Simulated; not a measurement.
# V_Al-V_N in AlN (F-43m), charge +2, part 2 of 2

Aim: the structure, spin and electronic states of V_Al-V_N in AlN (F-43m) with charge +2. The model is a cell of 54 host atoms with 1 Al and 1 N taken out.

Plane-wave PAW DFT, r2SCAN; relaxation and single points of a defect supercell at fixed charge in a uniform background.

So far: The starting structure; Geometry, r2SCAN.

## (3) Single point on the relaxed structure

Level of this step: plane-wave PAW DFT, r2SCAN; single point of a charged defect supercell on the structure relaxed with r2SCAN; PAW set soft_1.

Defect states can disperse in a cell of this size, so the energy is taken again at a 2×2×2 shifted mesh, on the relaxed structure. This run also reports how far each state near the gap is spread, and the spin density at the nuclei.

The sampling is now a 2×2×2 shifted mesh.

Input file qp2_M2.point/input.yaml:

```yaml
crystal:
  checkpoint: "../qp2_M2.relax.run"
  host: checkpoint
total_charge: 2
basis:
  ecutwfc: 500
  xc_grid: 2
hamiltonian:
  xc: r2scan
  pseudopotentials: { kind: paw, paw: { folder: soft_1 } }
kpoints:
  mp_grid: { grid: [2, 2, 2], shift: [0.5, 0.5, 0.5] }
magnetization:
  spin_polarized: true
  initial_magnetization: 2
  spin_locking: { lock_magnetization: hard }
scf:
  occupations: { method: fermi_dirac, width: 0.01 }
  max_iter: 80
output:
  forces: true
  eigenvalues: true
  charged_corrections:
    epsilon: 4.64
    static_epsilon: 8.51
    defect_position: [0.375, 0.541667, 0.708333]
  eigenstates: { localisation: true }
  populations: true
  efg: {}
checkpoint:
  read: "../qp2_M2.relax.run"
  write: "../qp2_M2.point.run"
  compress: false
  write_wavefunctions: false
  write_every: 100000
```

Started as:

```
dft run input.yaml --threads 4 --pin off --max-ram 7536MiB --backend cpu --events-out ev --progress --plain --runs-dir out
```

Numbers of over 12 decimals in the logs are rounded to 6 here.

The log of the run:

```text
[...]
crystal.checkpoint: the structure is that of <dir>, a `relax` run, at its step 10: its result, under r2scan at a charge of 2 e; 52 atoms read, 0 with a starting moment; crystal.structure_sha256 for this input is
[...]
Crystal: 52 atoms, lattice volume = 563.102 Å³
Basis set: ecut = 500 eV, 14331 PW (Γ), exchange–correlation on 144×144×144 points (8 copies of the dense FFT grid, shifted against one another)
Bands: 156, of which v1, the nominal top of the filled ones, is band 103 counted from 1 (102 counted from 0)
Symmetry: 1 space group operations
[...]
k-points: 4 of 8 (time reversal used)
[...]
Stability of the state it starts from, as read at its close in the collinear treatment: not read, because the mixer in use, unlike msr1, does not test its closes by its own steps (another_mixer); its run was given moments
Starting moments: Σ|m| = 2 μB on 52 of 52 sites; this step starts from the density that it was given
[...]
SCF iter  13: F=-24146.809608 eV  HF=-24146.809608 eV  |F-HF|=1.18e-8  |Δ(HF+E_count)|=   3.01e-8  Δρ=8.57e-7 (↑8.23e-7 ↓8.57e-7)  dr2=1.28e-8  dr2_τ=9.10e-11  dr2_m=2.02e-10  M=2.000 μB ∫|m|=2.297 μB  ethr=3.54e-11  ⟨swp⟩=5.1  Hψ=3856  notcnv=0
SCF 1 converged in 13 iterations: F = -24146.809608 eV  dr2 = 1.28e-8
[...]
this state was not tested for a lower state beside it, because the mixer in use, unlike msr1, does not test its closes by its own steps (another_mixer; see scf.mixing.algorithm and scf.lower_state_search)
SCF converged after 13 iterations
Magnetization: 2.0000 μB (104.0000 up, 102.0000 down)
Absolute magnetization: 2.3004 μB (∫|ρ↑−ρ↓|, with the PAW one-centre terms)
[...]
Per-site moments (μB) at R_I (Å): [(2.318351221116105e-5, 0.778634), (-1.7104503170207222e-5, 0.773150), (1.5847389854469432e-5, 0.778266), [... 49 left out ...]
Free energy (F): -24146.809608 eV
[...]
Internal energy: -24146.809608 eV  (E = F + TS)
E sigma→0 (E₀):  -24146.809608 eV
Fermi energy:    7.282622 (↑ 7.497935, ↓ 7.282622) eV
[...]
--- Forces (eV/Å), atoms counted from 1 ---
  atom   1  Al     0.03188725     0.04143529     0.05208074
  atom   2  N     -0.03082651    -0.02547816    -0.04945707
  [... 15 atoms left out ...]
  atom  18  N     -0.09750216    -0.00646696     0.05247078
  [... 6 atoms left out ...]
  atom  25  Al     0.00553559    -0.00158937     0.11368113
  atom  26  N     -0.01470461    -0.00816340    -0.02585449
  [... 1 atom left out ...]
  atom  28  N     -0.05786881    -0.07605198     0.05620835
  atom  29  Al     0.06584435     0.09049900     0.06612246
  [... 3 atoms left out ...]
  atom  33  N      0.05185006    -0.00456465    -0.09646545
  atom  34  N     -0.12196179    -0.15187142    -0.12252420
  [... 9 atoms left out ...]
  atom  44  N     -0.04071962    -0.09571422    -0.00403705
  atom  45  Al     0.11336771    -0.00172467     0.00601486
  atom  46  N     -0.02826029    -0.00728245    -0.01197671
  [... 6 atoms left out ...]
  max |Σ_I F_I| component: 1.97e-2 eV/Å
--- PAW observables at the nuclei: V_zz in 10²¹ V/m², potentials from the cell's mean, atoms counted from 1 ---
  [... 34 lines on atoms farther from the defect left out ...]
  atom  18  N  V_zz =    +7.366685   η = 0.0250   by run symmetry: allowed
            electrostatic potential = -515.895492 V   contact ρ = 1413.167354 e/Å³   contact ρ_s (e/Å³): all electrons +0.753632, valence +1.382454
  [... 12 lines on atoms farther from the defect left out ...]
  atom  25  Al V_zz =    +9.713578   η = 0.0280   by run symmetry: allowed
[...]
atom  26  N  V_zz =    +1.019799   η = 0.8892   by run symmetry: allowed
[...]
atom  28  N  V_zz =    +1.011380   η = 0.8942   by run symmetry: allowed
[...]
atom  29  Al V_zz =    +9.726084   η = 0.0060   by run symmetry: allowed
[...]
atom  33  N  V_zz =    +7.365658   η = 0.0250   by run symmetry: allowed
[...]
atom  34  N  V_zz =    +7.309863   η = 0.0180   by run symmetry: allowed
[...]
atom  44  N  V_zz =    +0.988685   η = 0.9006   by run symmetry: allowed
[...]
atom  45  Al V_zz =    +9.713133   η = 0.0279   by run symmetry: allowed
[...]
atom  46  N  V_zz =    +1.020808   η = 0.8890   by run symmetry: allowed
[...]
--- Charged-cell corrections in eV (Makov–Payne, q = +2.000 e, ε = 4.640 of the electrons, 8.510 with the ions) ---
[...]
E_corr1          = +2.170906  (monopole, q²α_M/2εL)
  F Makov-Payne    = n/a  (the rows are of the electrons' constant alone; dft place-levels tells what screens the charge)
[...]
--- Band table (eV; the first three rows and the last of 8) ---
[...]
[... further k-points left out ...]
--- Löwdin populations: 52 sites ---
  site symbol       q [e]    m [muB]
     0     Al      1.8609     0.0002
     1      N      6.0348    -0.0000
  [... 15 atoms left out ...]
    17      N      5.8218     0.6381
  [... 6 atoms left out ...]
    24     Al      1.8194    -0.0080
    25      N      6.0284    -0.0000
  [... 1 atom left out ...]
    27      N      6.0288    -0.0003
    28     Al      1.8216    -0.0083
  [... 3 atoms left out ...]
    32      N      5.8218     0.6381
    33      N      5.8194     0.6456
  [... 9 atoms left out ...]
    43      N      6.0295    -0.0005
    44     Al      1.8194    -0.0080
    45      N      6.0284    -0.0000
  [... 6 atoms left out ...]
  spilling = 0.007999 (of n_electrons = 206.000000)
```

Run time: 2 min. Hardware: 4 threads of Arm Neoverse V1, shared host; peak memory 2.8 GiB.

In the SCF lines HF is the Harris–Foulkes energy and dr2 the Hartree energy of the density residual, in eV; the loop may stop once dr2 is under the threshold and the program's other checks hold. Hψ counts applications of the Hamiltonian.

Under r2SCAN at a 2×2×2 shifted mesh the largest force component on this structure is 0.16 eV/Å, so it isn't at rest in these settings.

From eigenstates.tsv, first k-point; energies on the run's zero. The participation number counts the atoms that a state is spread over, of 52; bands count from 0.

```csv
spin,band,energy (eV),occupation,participation,largest share on,share
down,96,5.856,1.00,25.5,N6,0.07
down,97,5.906,1.00,23.3,N34,0.10
down,98,6.001,1.00,21.8,N31,0.08
down,99,6.121,1.00,24.0,N42,0.08
down,100,6.172,1.00,19.1,N34,0.09
down,101,6.665,1.00,6.0,N18,0.25
down,102,7.940,0.00,4.1,N34,0.47
down,103,8.152,0.00,3.7,N18,0.36
down,104,8.708,0.00,9.4,Al25,0.18
down,105,11.032,0.00,33.2,Al29,0.06
down,106,11.240,0.00,31.1,Al25,0.07
up,98,5.856,1.00,24.8,N42,0.09
up,99,5.881,1.00,22.4,N2,0.09
up,100,6.046,1.00,22.8,N36,0.08
up,101,6.078,1.00,17.8,N34,0.17
up,102,6.134,1.00,14.1,N34,0.19
up,103,6.313,1.00,8.9,N18,0.20
up,104,8.671,0.00,8.4,Al25,0.19
up,105,11.017,0.00,33.5,Al29,0.06
up,106,11.226,0.00,31.1,Al25,0.07
up,107,11.338,0.00,31.7,Al29,0.09
up,108,11.646,0.00,27.8,Al29,0.13
```

Under r2SCAN at the first k-point of a 2×2×2 shifted mesh, the highest filled state is spin down, spread over 6 of 52 atoms, and the lowest empty one, 1.28 eV above it, is spin down, spread over 4 of 52 atoms.

Valence electrons by atom (Löwdin), nearest atoms first, with the excess over far atoms of the same element, which can also hold differences between inequivalent host sites (the log counts sites from 0):

```csv
atom,distance from the centre (Å),electrons,excess
N33,2.55,5.822,-0.207
N18,2.56,5.822,-0.207
N34,2.58,5.819,-0.209
Al45,2.70,1.819,-0.042
Al29,2.71,1.822,-0.039
Al25,2.71,1.819,-0.042
N46,3.22,6.028,0.000
N44,3.22,6.029,0.001
```

The largest moments in the atoms' spheres: N34 0.43, N18 0.42, N33 0.42, N52 0.06, N31 0.06, N48 0.06 μB.

Isotropic hyperfine couplings from the contact spin densities (Fermi contact term with core polarisation, no dipolar part), the largest:

```csv
atom,isotope,distance from the centre (Å),contact spin density (e/Å³),A (MHz)
N33,14N,2.55,0.754,18.1
N18,14N,2.56,0.754,18.0
N34,14N,2.58,0.734,17.6
Al23,27Al,3.87,-0.149,-12.9
Al21,27Al,3.86,-0.146,-12.6
Al5,27Al,3.87,-0.146,-12.6
Al30,27Al,3.25,-0.137,-11.8
Al51,27Al,3.25,-0.137,-11.8
Al17,27Al,3.25,-0.132,-11.4
Al32,27Al,3.24,-0.132,-11.4
```

From the caveats of place-levels on the r2SCAN run of this state at a 2×2×2 shifted mesh, each cut to its opening words:

- charge +2 (2 μB): it parts from the run that its charge is read beside by 2 carriers, of which the mean alone is read, by its potential at epsilon 4.64, taken for that of held [...]
- charge +2 (2 μB): its alignment with the host at atomic sites is doubtful: the mean over the far sites moves by -0.0602 eV from their farther parts to their nearer, more than [...]
- charge +2 (2 μB): its displacements don't fall off away from the defect: farther atoms stand 0.01 Å off the host's places
- charge +2 (2 μB): flagged: stability check not made

## (4) Summary of results

```json
{"charge": "+2", "total moment": "2.00 μB, locked in the input", "energy gained in the first finished relaxation of this state as set up": "3.48 eV, from the randomly displaced start", "largest displacement from the ideal sites": "0.35 Å", "atoms nearest to the centre": "N 2.55, N 2.56, N 2.58, Al 2.70, Al 2.71, Al 2.71 Å", "correction by place-levels, image charge and alignment (r2SCAN)": "0.06 eV", "highest filled state at the first k-point": "spin down, spread over 6 of 52 atoms", "lowest empty state at the first k-point": "1.28 eV above it, spin down, spread over 4 of 52 atoms", "largest moment in an atom's sphere": "0.43 μB on N34; 2 others come within a tenth of that"}
```

**Reading.** At charge +2 the cell relaxes by 3.48 eV from its start (a figure that depends in part on that start) in its first finished relaxation; after the last one (r2SCAN) atoms stand up to 0.35 Å from the ideal sites; at the first k-point the highest filled state is spread over 6 of 52 atoms and the lowest empty one lies 1.28 eV above it. place-levels (r2SCAN) holds charge +2 at 2 μB (lowest) and 0 μB (0.55 eV over the lowest), and puts (+2/+1) at 0.70 eV above the valence top, with a gap of 3.92 eV. The energy fell by 3.477 eV from the randomly displaced start; against the sites as typed, Al29 ends farthest off, by 0.35 Å, once the mean shift is taken out. Against a neutral run at the same places, place-levels reads the difference in charge as narrow (1.24 Å where it is widest against the cell, wide from 1.31 Å); the carrier so read can be that of either run. Limits: r2SCAN makes the gap too small and tends to spread out bound carriers; force components of up to 0.16 eV/Å remain in a run at the final settings.

[Logs are printed without paths, hosts, clocks, repeated set-up lines and the standing remarks that a program may print on its own settings, such as how far it seeks lower states.]

[Hosts, paths, dates, database ids (printed as entryN), source tags and the programs' standing remarks are cut or masked in the printed files.]

[A defect's name tells the site on which it was built; relaxed atoms can leave that site.]

[For some hosts the program warned that the k-mesh of the response run may be too coarse for force constants and the static dielectric constant; such warnings are not shown here.]
